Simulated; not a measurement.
# Angle-resolved view of bilayer GeS, part 3 of 3

How far below the vacuum do the levels of bilayer GeS lie, and where along the normal do they sit?

DFT, PBEsol, plane-wave PAW, default files, scalar-relativistic (the session's first sound run).

So far, ionisation potential, upper face (eV): step 3 (relaxing the atoms) 4.97.

**4. Layer-resolved bands, DOS and potential (continued)**

Sums over each group's atoms; left-over states aren't shared out by site. Site centres, by row:

```csv
group,element,shell,occupied states,centre of occupied part (eV),centre up to the window's top (eV)
layer 1,Ge,4s,1.826,-6.513,-6.01
layer 1,Ge,4p,1.934,-4.476,-0.1921
layer 1,Ge,3d,9.999,-24.18,-24.18
layer 1,S,3s,1.733,-11.66,-10.28
layer 1,S,3p,4.429,-3.304,-2.39
layer 2,S,3s,1.726,-11.79,-10.31
layer 2,S,3p,4.407,-3.558,-2.457
layer 2,Ge,4s,1.775,-6.639,-5.878
layer 2,Ge,4p,2.009,-5.008,-0.9974
layer 2,Ge,3d,9.999,-24.28,-24.27
layer 3,Ge,4s,1.775,-6.639,-5.878
layer 3,Ge,4p,2.009,-5.008,-0.9974
layer 3,Ge,3d,9.999,-24.28,-24.27
layer 3,S,3s,1.726,-11.79,-10.31
layer 3,S,3p,4.407,-3.558,-2.457
other layers,S,3s,1.733,-11.66,-10.28
other layers,S,3p,4.429,-3.304,-2.39
other layers,Ge,4s,1.826,-6.513,-6.01
other layers,Ge,4p,1.934,-4.476,-0.1921
other layers,Ge,3d,9.999,-24.18,-24.18
```

Window up to 4.2 eV. Shell moments, by row:

```csv
element,shell,occupied states an atom,centre of occupied part (eV),rms width of occupied part (eV),centre up to the window's top (eV),rms width up to the window's top (eV)
Ge,4s,1.8,-6.575,3.768,-5.944,4.332
Ge,4p,1.972,-4.747,4.059,-0.575,4.795
Ge,3d,9.999,-24.23,0.4554,-24.23,0.4968
S,3s,1.729,-11.73,2.979,-10.29,5.165
S,3p,4.418,-3.43,2.433,-2.424,3.27
```

Shapes are the site's partial DOS without matrix elements, which overweights lines from ligand s bands. Emission peaks, by row:

```csv
line,energy (eV),height (%)
Ge K-beta valence,-12.94,29.91
Ge K-beta valence,-3.244,100
"Ge K-beta valence, E along x",-12.79,33.15
"Ge K-beta valence, E along x",-3.544,106.4
"Ge K-beta valence, E along y",-13.04,28.4
"Ge K-beta valence, E along y",-2.944,102
"Ge K-beta valence, E along z",-12.99,28.45
"Ge K-beta valence, E along z",-1.344,110.6
Ge L3-N1,-13.29,19.52
Ge L3-N1,-7.894,100
Ge L3-N1,-0.8943,49.58
S K-beta,-7.844,26.65
S K-beta,-2.494,100
"S K-beta, E along x",-7.894,30.01
"S K-beta, E along x",-2.444,100.1
"S K-beta, E along y",-7.744,24.33
"S K-beta, E along y",-2.494,100
"S K-beta, E along z",-7.844,25.82
"S K-beta, E along z",-2.444,99.92
"S L2,3",-12.69,100
"S L2,3",-7.544,12.36
```

The spectra weight each projected shell by its atomic cross section (Dirac–Hartree–Slater) and angular factor, for linear light with the analyser at 30° from the polarisation. Broadening, on top of any smearing of the DOS itself: a Gaussian of 0.2 eV and a Lorentzian of 0.05 eV plus 0.05 times the binding energy (full widths), Fermi edge at 300 K. Each atom is damped by exp[−depth/(λ cos θ)], θ = 45° from the normal, λ from the universal curve. Curves are cut 10 eV under the photon energy, above any shell that the free atom's threshold puts out of reach, or at the lower edge of the window: 11.2 eV at 21.2 eV, 26.2 eV at 150 eV, 26.2 eV at 1486.7 eV, 26.2 eV at 2984.3 eV and 26.2 eV at 5950 eV. Dipole terms alone, which is rough above 3 keV; no background, satellites or final-state effects.

How the area divides among the shells (%):

```csv
shell,21.2 eV,150 eV,1486.7 eV,2984.3 eV,5950 eV
Ge 4s,0.0,1.2,7.4,18.4,36.1
Ge 4p,20.6,0.4,3.5,5.6,6.1
Ge 3d,0.0,89.3,75.2,53.7,27.8
S 3s,0.0,2.7,9.3,18.1,26.9
S 3p,79.3,6.4,4.7,4.3,3.0
```

Cross sections used, in Mb an electron:

```csv
shell,21.2 eV,150 eV,1486.7 eV,2984.3 eV,5950 eV
Ge 4s,0.0022,0.028,7.4e-4,1.9e-4,4.3e-5
Ge 4p,0.73,0.012,3.6e-4,6.3e-5,8.9e-6
Ge 3d,-,0.63,0.0019,1.6e-4,1.0e-5
S 3s,-,0.067,9.8e-4,2.0e-4,3.4e-5
S 3p,1.1,0.071,2.5e-4,2.7e-5,2.5e-6
```

Regions along c: top from 12.8 to 19.3 Å, middle from 10.1 to 12.8 Å. The top region's edge passes close to a layer, so the weights are only a guide.

States with weight above 0.08 nearest the zero at X of the zone, within the window kept, -7.3 to 3.8 eV (levels that the program groups as degenerate share a row):

```csv
E (eV),"weight, total","weight, top","weight, middle"
-3.26,2.00,0.74,0.51
-2.64,2.00,0.76,0.48
-2.16,2.00,0.84,0.32
-1.42,2.00,0.49,1.01
-1.11,2.00,0.93,0.14
1.67,2.00,0.74,0.51
1.84,2.00,0.78,0.44
2.38,2.00,0.70,0.60
2.87,2.00,0.76,0.48
3.65,2.00,0.79,0.42
```

States with weight above 0.08 nearest the zero at Γ of the zone, within the window kept, -7.3 to 3.8 eV (levels that the program groups as degenerate share a row):

```csv
E (eV),"weight, total","weight, top","weight, middle"
-1.97,1.00,0.39,0.21
-1.95,1.00,0.41,0.18
-1.58,1.00,0.39,0.23
-1.53,1.00,0.36,0.27
-0.55,1.00,0.34,0.31
0.00,1.00,0.32,0.36
1.57,1.00,0.41,0.18
2.50,1.00,0.35,0.30
2.68,1.00,0.39,0.22
2.88,1.00,0.42,0.16
```

States with weight above 0.08 nearest the zero at Y of the zone, within the window kept, -7.3 to 3.8 eV (levels that the program groups as degenerate share a row):

```csv
E (eV),"weight, total","weight, top","weight, middle"
-2.14,1.00,0.50,0.01
-2.13,1.00,0.32,0.36
-2.11,1.00,0.42,0.16
-1.99,1.00,0.34,0.31
-0.82,1.00,0.36,0.28
-0.56,1.00,0.40,0.20
-0.44,1.00,0.43,0.13
-0.03,1.00,0.38,0.24
1.63,1.00,0.28,0.44
2.13,1.00,0.44,0.12
```

States with weight above 0.08 nearest the zero at S of the zone, within the window kept, -7.3 to 3.8 eV (levels that the program groups as degenerate share a row):

```csv
E (eV),"weight, total","weight, top","weight, middle"
-5.07,2.00,0.66,0.69
-4.66,2.00,0.76,0.49
-4.01,2.00,0.81,0.39
-3.73,2.00,0.81,0.38
-1.70,2.00,0.71,0.57
-1.20,2.00,0.70,0.61
3.31,2.00,0.79,0.41
3.36,2.00,0.69,0.62
```

The largest force component on a free atom is 0.047 eV/Å, a little over the usual target of 0.03 eV/Å.

**5. With spin–orbit coupling**

This step: DFT, PBEsol, plane-wave PAW, default files, with spin-orbit coupling.

Spin–orbit coupling splits and shifts levels of heavy atoms, so the bands are solved again with spinors.

input.yaml reads:

```yaml
crystal:
  lattice:
    - [3.646, 0.0, 0.0]
    - [0.0, 4.299, 0.0]
    - [0.0, 0.0, 22.9215398]
  atoms:
    - { symbol: Ge, position: [0.75, 0.8819858709, 0.6654178794] }
    - { symbol: S, position: [0.25, 0.505774212, 0.6548905724] }
    - { symbol: S, position: [0.75, 0.0029122576, 0.5634821416] }
    - { symbol: Ge, position: [0.25, 0.3769045657, 0.5517523476] }
    - { symbol: Ge, position: [0.75, 0.6230954343, 0.4482476524] }
    - { symbol: S, position: [0.25, 0.9970877424, 0.4365178584] }
    - { symbol: S, position: [0.75, 0.494225788, 0.3451094276] }
    - { symbol: Ge, position: [0.25, 0.1180141291, 0.3345821206] }
kpoints:
  mp_grid: { grid: [8, 6, 1] }
  band_path:
    path:
      - [0.5, 0.0, 0.0]
      - [0.0, 0.0, 0.0]
      - [0.0, 0.5, 0.0]
      - [0.5, 0.5, 0.0]
      - [0.5, 0.0, 0.0]
    npoints: 15
scf:
  occupations: { method: fermi_dirac, width: 0.02 }
  n_extra_bands: 22
hamiltonian:
  xc: pbesol
  pseudopotentials: { kind: paw_fr }
output:
  forces: true
  write_potential: true
  volumetric_format: []
  fatbands: true
magnetization:
  noncollinear: true
  spin_orbit: true
```

Command:

```console
$ dft run input.yaml --threads 4 --pin off --max-ram 10240MiB --backend cpu --events-out ev --progress --plain --runs-dir out
```

Numbers of over 12 decimals in the logs are rounded to 6 here.

Output:

```text
[...]
non-collinear run that drives no moment, with spin-orbit: no starting moment large enough to seed its density (crystal.atoms[].spin), no starting occupations that ask for one, no magnetisation constraint and no magnetic field, so the semilocal B_xc is pinned to zero
Crystal: 8 atoms, lattice volume = 359.276 Å³
Basis set: ecut = 420 eV, 7031 PW (Γ), exchange–correlation on 50×60×320 points (8 copies of the dense FFT grid, shifted against one another)
Bands: 102, of which v1, the nominal top of the filled ones, is band 80 counted from 1 (79 counted from 0)
Symmetry: 4 space group operations + 4 with time reversal
[...]
k-points: 20 of 48
Projection manifold: j_resolved (fully-relativistic pseudo-atomic orbitals)
[...]
SCF iter   1: F=—  HF=-20556.785937 eV  |F-HF|=—  |Δ(HF+E_count)|=         —  Δρ=2.27e-2  dr2=2.70e0  dr2_m=0.00e0 (ungated)  ethr=3.10e-3  |M|=0.00e0 ∫|m|=0.00e0 μB  |m|>n=0.0e0 m-floor=0.0e0 τ_xc=0.0e0  β_m=0.30  ⟨swp⟩=6.4  Hψ=4724  notcnv=0  defer=66
[...]
spin=Noncollinear: Resta preconditioning applied to the charge; magnetization (m_x, m_y, m_z) channels mix plain (no charge-response kernel on spin).
SCF iter   2: F=—  HF=-20556.182092 eV  |F-HF|=—  |Δ(HF+E_count)|=   6.04e-1  Δρ=1.38e-2  dr2=6.88e-1  dr2_m=0.00e0 (ungated)  ethr=3.10e-3  |M|=0.00e0 ∫|m|=0.00e0 μB  |m|>n=0.0e0 m-floor=0.0e0 τ_xc=0.0e0  β_m=0.44  ⟨swp⟩=2.0  Hψ=1241  notcnv=0  defer=318
[...]
SCF iter   9: F=-20556.042481 eV  HF=-20556.042481 eV  |F-HF|=1.48e-8  |Δ(HF+E_count)|=   3.21e-7  Δρ=3.85e-6  dr2=5.48e-8  dr2_m=0.00e0 (ungated)  ethr=1.25e-10  |M|=0.00e0 ∫|m|=0.00e0 μB  |m|>n=0.0e0 m-floor=0.0e0 τ_xc=0.0e0  ⟨swp⟩=17.8  Hψ=9246  notcnv=0
SCF 1 converged in 9 iterations: F = -20556.042481 eV  dr2 = 5.48e-8
[...]
SCF converged after 9 iterations
Magnetization: |M| = 0.0000 μB,  M = (+0.0000, +0.0000, +0.0000) μB
Absolute magnetization: 0.0000 μB (∫|m|)
  site 0: m = (+0.0000, +0.0000, +0.0000) μB, |m| = 0.0000 μB  (R = 0.99 Å)
  site 1: m = (+0.0000, +0.0000, +0.0000) μB, |m| = 0.0000 μB  (R = 1.00 Å)
  site 2: m = (+0.0000, +0.0000, +0.0000) μB, |m| = 0.0000 μB  (R = 0.99 Å)
  site 3: m = (+0.0000, +0.0000, +0.0000) μB, |m| = 0.0000 μB  (R = 1.00 Å)
  site 4: m = (+0.0000, +0.0000, +0.0000) μB, |m| = 0.0000 μB  (R = 1.00 Å)
  site 5: m = (+0.0000, +0.0000, +0.0000) μB, |m| = 0.0000 μB  (R = 0.99 Å)
  site 6: m = (+0.0000, +0.0000, +0.0000) μB, |m| = 0.0000 μB  (R = 1.00 Å)
  site 7: m = (+0.0000, +0.0000, +0.0000) μB, |m| = 0.0000 μB  (R = 0.99 Å)
Free energy (F): -20556.042481 eV
[...]
Internal energy: -20556.042481 eV  (E = F + TS)
E sigma→0 (E₀):  -20556.042481 eV
Fermi energy:    1.383033 eV
[...]
--- Forces (eV/Å), atoms counted from 1 ---
  atom   1  Ge     0.00000000     0.00601058     0.03896320
  atom   2  S      0.00000000    -0.01007573     0.04619755
  atom   3  S      0.00000000    -0.02110277     0.02617379
  atom   4  Ge     0.00000000     0.03277210     0.00365044
  atom   5  Ge     0.00000000    -0.03277210    -0.00365044
  atom   6  S      0.00000000     0.02110277    -0.02617379
  atom   7  S      0.00000000     0.01007573    -0.04619755
  atom   8  Ge     0.00000000    -0.00601058    -0.03896320
  max |Σ_I F_I| component: 1.39e-17 eV/Å
--- Band table (eV; the first three rows and the last of 20) ---
  k-point 0: bands = [... 76 lower, 0.1294, 0.1294, 0.6805, 0.6805, 2.2417, 2.2417, 3.1815, 3.1815, ... 18 higher]
  k-point 1: bands = [... 76 lower, -0.0390, -0.0390, 0.4764, 0.4764, 2.3869, 2.3869, 3.3248, 3.3248, ... 18 higher]
  k-point 2: bands = [... 76 lower, 0.4178, 0.4178, 0.6314, 0.6314, 2.4221, 2.4221, 2.7540, 2.7540, ... 18 higher]
  k-point 19: bands = [... 76 lower, -0.5233, -0.5233, -0.5233, -0.5233, 3.9719, 3.9719, 3.9719, 3.9719, ... 18 higher]
```

Wall time 5.4 min (4 threads of Arm Neoverse V1, shared host); peak memory 3.2 GiB.

Numbers from this step:

| Property | Result |
| --- | --- |
| free energy | -20556.0425 eV |
| Fermi energy | 1.383 eV |
| gap on the k-mesh | 1.406 eV |
| gap on the path | 1.361 eV |
| least direct gap on the path | 1.561 eV |
| valence top on path | 0.0078 eV |
| ionisation potential, upper face | 4.961 eV |
| upper vacuum level less the lowest empty level (Kohn–Sham affinity) | 3.600 eV |
| ionisation potential, lower face | 4.961 eV |

The electronic bands at the labelled points (eV, zero at the valence-band maximum; v1 is the highest filled band, c1 the lowest empty one):

```csv
point,v4,v3,v2,v1,c1,c2,c3,c4
X,-1.11,-1.11,-1.11,-1.11,1.66,1.66,1.66,1.66
0.53 of the way,-0.49,-0.49,-0.25,-0.25,1.79,1.79,1.90,1.90
Γ,-0.55,-0.55,0.00,0.00,1.56,1.56,2.50,2.50
0.47 of the way,-0.43,-0.43,-0.36,-0.36,1.88,1.88,2.29,2.29
Y,-0.44,-0.44,-0.03,-0.03,1.62,1.62,2.13,2.13
0.47 of the way,-0.85,-0.85,-0.64,-0.64,2.57,2.57,2.72,2.72
S,-1.20,-1.20,-1.20,-1.20,3.29,3.29,3.29,3.29
0.53 of the way,-0.98,-0.98,-0.96,-0.96,2.04,2.04,2.08,2.08
X,-1.11,-1.11,-1.11,-1.11,1.66,1.66,1.66,1.66
```

The two runs compared:

```csv
quantity,this run,base run,difference
"ionisation potential, upper face (eV)",4.9606,4.9668,-0.00620
upper vacuum level less the lowest empty level (Kohn–Sham affinity) (eV),3.5996,3.5948,0.00480
gap on the path (eV),1.3615,1.372,-0.0105
gap on the k-mesh (eV),1.4064,1.4125,-0.00608
```

The path shows an indirect gap of 1.36 eV (valence top between Γ and Y, conduction bottom between X and Γ). The least direct gap is 1.56 eV.

**6. Outcome**

```json
{"ionisation potential": "4.97 eV", "electron affinity (Kohn–Sham)": "3.59 eV"}
```

**Reading.** The valence top of bilayer GeS lies 4.97 eV below the vacuum and the lowest empty level 3.59 eV without spin–orbit coupling (4.96 and 3.60 eV with it). The gap on the path is indirect, from a point between Γ and Y to a point between X and Γ; with spin–orbit coupling it is indirect, from a point between Γ and Y to a point between X and Γ, 1.36 eV. The scalar-relativistic gap is 0.32 eV wider than in the crystal as given, the usual direction, since the bands that disperse along the stacking narrow in few sheets; relaxation of the sheet may add to it. At 21.2 eV the valence spectrum has its highest listed peaks within 10.8 eV at 0.6 eV (S 3p), 1.1 eV (S 3p), 2.2 eV (S 3p), 2.6 eV (S 3p) and 3.7 eV (S 3p). At 1486.7 eV the valence spectrum has its highest listed peaks within 13 eV at 1.1 eV (mixed, Ge 4s leading), 2.2 eV (S 3p), 2.6 eV (S 3p), 7.8 eV (Ge 4s) and 12.6 eV (S 3s), and the deeper Ge 3d line at 24.2 eV is higher still (without the spin–orbit splitting that a measurement shows). The shell named is the one with most of the intensity, cross sections included, not always the one with most states there. In the main run, from 1486.7 eV towards hard X-rays the Ge 4s share grows by 29 points, as its cross section falls more slowly with photon energy than those of the shells it gains on. With spin-orbit coupling on, the ionisation potential stays within 0.02 eV. The in-plane lattice is the parent's, not this functional's own, and band edges are sensitive to such strain. Where the k-mesh misses a band edge that the path finds, ionisation potential and affinity are moved to the path's edges (steps: bands and soc). Semilocal functionals put filled localised shells such as Ge 3d too near the top of the filled states. The affinity uses the Kohn–Sham gap, which is too small, so the true affinity is lower and the true ionisation potential usually higher.

[Logs are printed without paths, hosts, clocks, repeated set-up lines and the standing remarks that a program may print on its own settings, such as how far it seeks lower states.]

[Hosts, paths, dates, database ids (printed as entryN), source tags and the programs' standing remarks are cut or masked in the printed files.]

[Maps of the electrostatic potential energy from the program leave out the sawtooth potential of an applied field or a dipole correction, so their vacuum need not be flat; work functions include it.]
